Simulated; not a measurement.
# Charge state −1 of O_N in AlN (F-43m), part 2 of 2

Wanted: the geometry of O_N at charge −1 in AlN (F-43m), and the states that it brings. We take a cell of 54 host atoms with 1 N taken out and 1 O put in.

Plane-wave PAW DFT, r2SCAN; relaxation and single points of a defect supercell at fixed charge in a uniform background.

So far: The structure; Geometry, r2SCAN.

## Step 3: Levels and charges at this geometry

Level of this step: plane-wave PAW DFT, r2SCAN; single point of a charged defect supercell on the structure relaxed with r2SCAN; PAW set soft_1.

The relaxed structure is kept and the sampling changed to a 2×2×2 shifted mesh. This run also reports how far each state near the gap is spread, and the spin density at the nuclei.

The sampling is now a 2×2×2 shifted mesh.

qm1_M2.point/input.yaml

```yaml
crystal:
  checkpoint: "../qm1_M2.relax.run"
  host: checkpoint
total_charge: -1
basis:
  ecutwfc: 500
  xc_grid: 2
hamiltonian:
  xc: r2scan
  pseudopotentials: { kind: paw, paw: { folder: soft_1 } }
kpoints:
  mp_grid: { grid: [2, 2, 2], shift: [0.5, 0.5, 0.5] }
magnetization:
  spin_polarized: true
  initial_magnetization: 2
  spin_locking: { lock_magnetization: hard }
scf:
  occupations: { method: fermi_dirac, width: 0.01 }
  max_iter: 80
output:
  forces: true
  eigenvalues: true
  charged_corrections:
    epsilon: 4.64
    static_epsilon: 8.51
    defect_position: [0.416667, 0.416667, 0.416667]
  eigenstates: { localisation: true }
  populations: true
  efg: {}
checkpoint:
  read: "../qm1_M2.relax.run"
  write: "../qm1_M2.point.run"
  compress: false
  write_wavefunctions: false
  write_every: 100000
```

The run is started by

```sh
dft run input.yaml --threads 4 --pin off --max-ram 7536MiB --backend cpu --events-out ev --progress --plain --runs-dir out
```

Numbers of over 12 decimals in the logs are rounded to 6 here.

Output:

```text
[...]
crystal.checkpoint: the structure is that of <dir>, a `relax` run, at its step 9: its result, under r2scan at a charge of -1 e; 54 atoms read, 0 with a starting moment; crystal.structure_sha256 for this input is
[...]
Crystal: 54 atoms, lattice volume = 563.102 Å³
Basis set: ecut = 500 eV, 14331 PW (Γ), exchange–correlation on 144×144×144 points (8 copies of the dense FFT grid, shifted against one another)
Bands: 164, of which v1, the nominal top of the filled ones, is band 109 counted from 1 (108 counted from 0)
Symmetry: 1 space group operations
[...]
k-points: 4 of 8 (time reversal used)
[...]
Stability of the state it starts from, as read at its close in the collinear treatment: not read, because the mixer in use, unlike msr1, does not test its closes by its own steps (another_mixer); its run was given moments
Starting moments: Σ|m| = 2 μB on 54 of 54 sites; this step starts from the density that it was given
[...]
SCF iter  11: F=-25237.745829 eV  HF=-25237.745829 eV  |F-HF|=1.14e-9  |Δ(HF+E_count)|=   2.29e-9  Δρ=7.22e-7 (↑7.22e-7 ↓7.15e-7)  dr2=8.12e-9  dr2_τ=9.64e-11  dr2_m=1.43e-10  M=2.000 μB ∫|m|=2.091 μB  ethr=1.36e-11  ⟨swp⟩=2.5  Hψ=2224  notcnv=0
SCF 1 converged in 11 iterations: F = -25237.745829 eV  dr2 = 8.12e-9
[...]
this state was not tested for a lower state beside it, because the mixer in use, unlike msr1, does not test its closes by its own steps (another_mixer; see scf.mixing.algorithm and scf.lower_state_search)
SCF converged after 11 iterations
Magnetization: 2.0000 μB (110.0000 up, 108.0000 down)
Absolute magnetization: 2.0933 μB (∫|ρ↑−ρ↓|, with the PAW one-centre terms)
[...]
Per-site moments (μB) at R_I (Å): [(0.00114853, 0.779759), (0.00149153, 0.774155), (0.00333616, 0.776075), [... 51 left out ...]
Free energy (F): -25237.745829 eV
[...]
Internal energy: -25237.745829 eV  (E = F + TS)
E sigma→0 (E₀):  -25237.745829 eV
Fermi energy:    11.011695 (↑ 11.236216, ↓ 8.872026) eV
[...]
--- Forces (eV/Å), atoms counted from 1 ---
  atom   1  Al     0.01010596     0.02852707     0.02953881
  atom   2  N     -0.00764064    -0.01100642    -0.01069438
  [... 7 atoms left out ...]
  atom  10  N     -0.00682616    -0.03545529    -0.03643974
  [... 1 atom left out ...]
  atom  12  N     -0.03109901    -0.01685889    -0.00493920
  [... 3 atoms left out ...]
  atom  16  N     -0.02884217    -0.00542561    -0.01523697
  [... 5 atoms left out ...]
  atom  22  N     -0.04083088    -0.01382223    -0.04361650
  [... 3 atoms left out ...]
  atom  26  N     -0.04194132    -0.04311203    -0.01033748
  atom  27  Al    -0.04587789    -0.01916725    -0.02250328
  atom  28  O     -0.03653762     0.01261394     0.00928671
  atom  29  Al     0.16827229    -0.05667547    -0.08498946
  [... 3 atoms left out ...]
  atom  33  Al     0.17193530    -0.08721504    -0.05245439
  [... 11 atoms left out ...]
  atom  45  Al    -0.18216948     0.05702503     0.05563803
  [... 9 atoms left out ...]
  max |Σ_I F_I| component: 1.74e-2 eV/Å
--- PAW observables at the nuclei: V_zz in 10²¹ V/m², potentials from the cell's mean, atoms counted from 1 ---
  [... 18 lines on atoms farther from the defect left out ...]
  atom  10  N  V_zz =    -0.461825   η = 0.6172   by run symmetry: allowed
            electrostatic potential = -516.544026 V   contact ρ = 1411.012781 e/Å³   contact ρ_s (e/Å³): all electrons +0.121994, valence +0.122237
  [... 2 lines on atoms farther from the defect left out ...]
  atom  12  N  V_zz =    +0.452874   η = 0.2744   by run symmetry: allowed
[...]
atom  16  N  V_zz =    +0.454394   η = 0.2750   by run symmetry: allowed
[...]
atom  22  N  V_zz =    +0.149237   η = 0.7282   by run symmetry: allowed
[...]
atom  26  N  V_zz =    +0.149083   η = 0.7221   by run symmetry: allowed
[...]
atom  27  Al V_zz =    +3.001269   η = 0.1597   by run symmetry: allowed
[...]
atom  28  O  V_zz =    -1.278037   η = 0.3627   by run symmetry: allowed
[...]
atom  29  Al V_zz =    +2.877247   η = 0.2884   by run symmetry: allowed
[...]
atom  33  Al V_zz =    +2.867892   η = 0.2892   by run symmetry: allowed
[...]
atom  45  Al V_zz =    +2.935187   η = 0.2003   by run symmetry: allowed
[...]
--- Charged-cell corrections in eV (Makov–Payne, q = -1.000 e, ε = 4.640 of the electrons, 8.510 with the ions) ---
[...]
E_corr1          = +0.542727  (monopole, q²α_M/2εL)
  F Makov-Payne    = n/a  (the rows are of the electrons' constant alone; dft place-levels tells what screens the charge)
[...]
--- Band table (eV; the first three rows and the last of 8) ---
[...]
[... further k-points left out ...]
--- Löwdin populations: 54 sites ---
  site symbol       q [e]    m [muB]
     0     Al      1.9017     0.0127
     1      N      6.0580     0.0030
  [... 7 atoms left out ...]
     9      N      6.0621     0.0067
  [... 1 atom left out ...]
    11      N      6.0445     0.0058
  [... 3 atoms left out ...]
    15      N      6.0446     0.0058
  [... 5 atoms left out ...]
    21      N      6.0565     0.0057
  [... 3 atoms left out ...]
    25      N      6.0565     0.0057
    26     Al      1.8574     0.0322
    27      O      6.8069     0.0779
    28     Al      1.9440     0.1497
  [... 3 atoms left out ...]
    32     Al      1.9439     0.1498
  [... 11 atoms left out ...]
    44     Al      2.0240     0.2613
  [... 9 atoms left out ...]
  spilling = 0.008888 (of n_electrons = 218.000000)
```

Run time: 2 min. Hardware: 4 threads of Arm Neoverse V1, shared host; peak memory 3 GiB.

The column dr2 measures how far the density is from self-consistency, as an energy; F and HF (Harris–Foulkes) agree once it is small.

Under r2SCAN at a 2×2×2 shifted mesh the largest force component on this structure is 0.18 eV/Å, so it isn't at rest in these settings.

States next to the filling edge at the first k-point, on the run's own zero (eigenstates.tsv). The participation number counts the atoms that a state is spread over, of 54; bands count from 0.

```tsv
spin	band	energy (eV)	occupation	participation	largest share on	share
down	102	6.320	1.00	23.0	N2	0.09
down	103	6.354	1.00	27.1	N16	0.08
down	104	6.415	1.00	28.3	N54	0.10
down	105	6.444	1.00	27.8	N54	0.07
down	106	6.635	1.00	26.2	N54	0.10
down	107	6.697	1.00	16.3	N54	0.15
down	108	11.561	0.00	36.8	O28	0.07
down	109	11.845	0.00	49.9	Al45	0.03
down	110	11.867	0.00	49.0	N20	0.03
down	111	11.930	0.00	49.9	Al23	0.03
down	112	12.506	0.00	48.5	Al45	0.04
up	104	6.396	1.00	27.6	N54	0.10
up	105	6.424	1.00	27.6	N54	0.08
up	106	6.615	1.00	25.9	N54	0.11
up	107	6.674	1.00	16.6	N54	0.15
up	108	10.420	1.00	20.6	Al45	0.12
up	109	10.806	1.00	21.7	Al45	0.13
up	110	11.767	0.00	47.9	Al27	0.04
up	111	11.810	0.00	49.1	Al21	0.03
up	112	12.118	0.00	47.0	Al19	0.04
up	113	12.232	0.00	49.5	Al45	0.03
up	114	12.572	0.00	49.9	Al11	0.03
```

Under r2SCAN at the first k-point of a 2×2×2 shifted mesh, the highest filled state is spin up, spread over 22 of 54 atoms, and the lowest empty one, 0.76 eV above it, is spin down, spread over 37 of 54 atoms.

Löwdin populations of the atoms near the centre, and their excess over far atoms of the same element, which can also hold differences between inequivalent host sites (the log counts sites from 0):

```tsv
atom	distance from the centre (Å)	electrons	excess
O28	0.15	6.807	-
Al45	1.88	2.024	0.118
Al33	1.90	1.944	0.038
Al29	1.91	1.944	0.038
Al27	1.97	1.857	-0.048
N16	3.04	6.045	-0.011
N12	3.04	6.045	-0.011
N26	3.07	6.057	0.001
```

The largest moments in the atoms' spheres: O28 0.06, N46 0.05, N24 0.03, N32 0.03, Al45 0.03, N30 0.03 μB.

Isotropic hyperfine couplings from the contact spin densities (Fermi contact term with core polarisation, no dipolar part), the largest:

```tsv
atom	isotope	distance from the centre (Å)	contact spin density (e/Å³)	A (MHz)
O28	17O	0.15	2.39	-107.2
Al45	27Al	1.88	0.762	65.8
Al33	27Al	1.90	0.392	33.8
Al29	27Al	1.91	0.391	33.8
N46	14N	3.18	0.915	21.9
Al9	27Al	4.75	0.164	14.2
N30	14N	3.13	0.576	13.8
N34	14N	3.13	0.576	13.8
Al27	27Al	1.97	0.143	12.3
N40	14N	3.10	0.507	12.1
```

From the caveats of place-levels on the r2SCAN run of this state at a 2×2×2 shifted mesh, each cut to its opening words:

- charge −1 (2 μB): it parts from the run at its places by a charge that spreads by about 1.6 Å along one vector (1.3 Å or more is wide), by its potential at epsilon 4.64, taken [...]
- charge −1 (2 μB): its alignment with the host at atomic sites is doubtful: the mean over the far sites moves by -0.0885 eV from their farther parts to their nearer, more than [...]
- charge −1 (2 μB): flagged: stability check not made

## Step 4: Summary of results

```yaml
charge: −1
total_moment: 2.00 μB, locked in the input
energy_over_the_lowest_state_of_this_charge_uncorrected: 0.43 eV
energy_gained_in_the_first_finished_relaxation_of_this_state_as_set_up: 1.91 eV, from the randomly displaced start
largest_displacement_from_the_ideal_sites: 0.15 Å
neighbours_of_o28: Al 1.85, Al 1.92, Al 1.92, Al 2.01, N 2.93, N 2.97, N 2.97, N 3.00, N 3.00 Å
move_of_o28_off_its_site: 0.15 Å
highest_filled_state_at_the_first_k_point: spin up, spread over 22 of 54 atoms
lowest_empty_state_at_the_first_k_point: 0.76 eV above it, spin down, spread over 37 of 54 atoms
```

At charge −1 the cell relaxes by 1.91 eV from its start (a figure that depends in part on that start) in its first finished relaxation; after the last one (r2SCAN) atoms stand up to 0.15 Å from the ideal sites; at the first k-point the highest filled state is spread over 22 of 54 atoms and the lowest empty one lies 0.76 eV above it. place-levels (r2SCAN) holds charge −1 at 0 μB (lowest) and 2 μB (0.48 eV over the lowest), and puts (0/−1) at 3.92 eV (with band filling) (no change of the lowest state) above the valence top, with a gap of 3.92 eV. Another run of this charge, with another spin or start, lies 0.43 eV lower under r2SCAN at a 2×2×2 shifted mesh, so this is not the ground state. The energy fell by 1.906 eV from the randomly displaced start; against the sites as typed, O28 ends farthest off, by 0.15 Å, once the mean shift is taken out. Under r2SCAN the spin or a carrier reads as spread out; as far as it is, those hyperfine couplings shrink as the cell grows and aren't those of a centre alone. What this leaves open: r2SCAN makes the gap too small and tends to spread out bound carriers; force components of up to 0.18 eV/Å remain in a run at the final settings.

[Logs are printed without paths, hosts, clocks, repeated set-up lines and the standing remarks that a program may print on its own settings, such as how far it seeks lower states.]

[Hosts, paths, dates, database ids (printed as entryN), source tags and the programs' standing remarks are cut or masked in the printed files.]

[A defect's name tells the site on which it was built; relaxed atoms can leave that site.]

[For some hosts the program warned that the k-mesh of the response run may be too coarse for force constants and the static dielectric constant; such warnings are not shown here.]
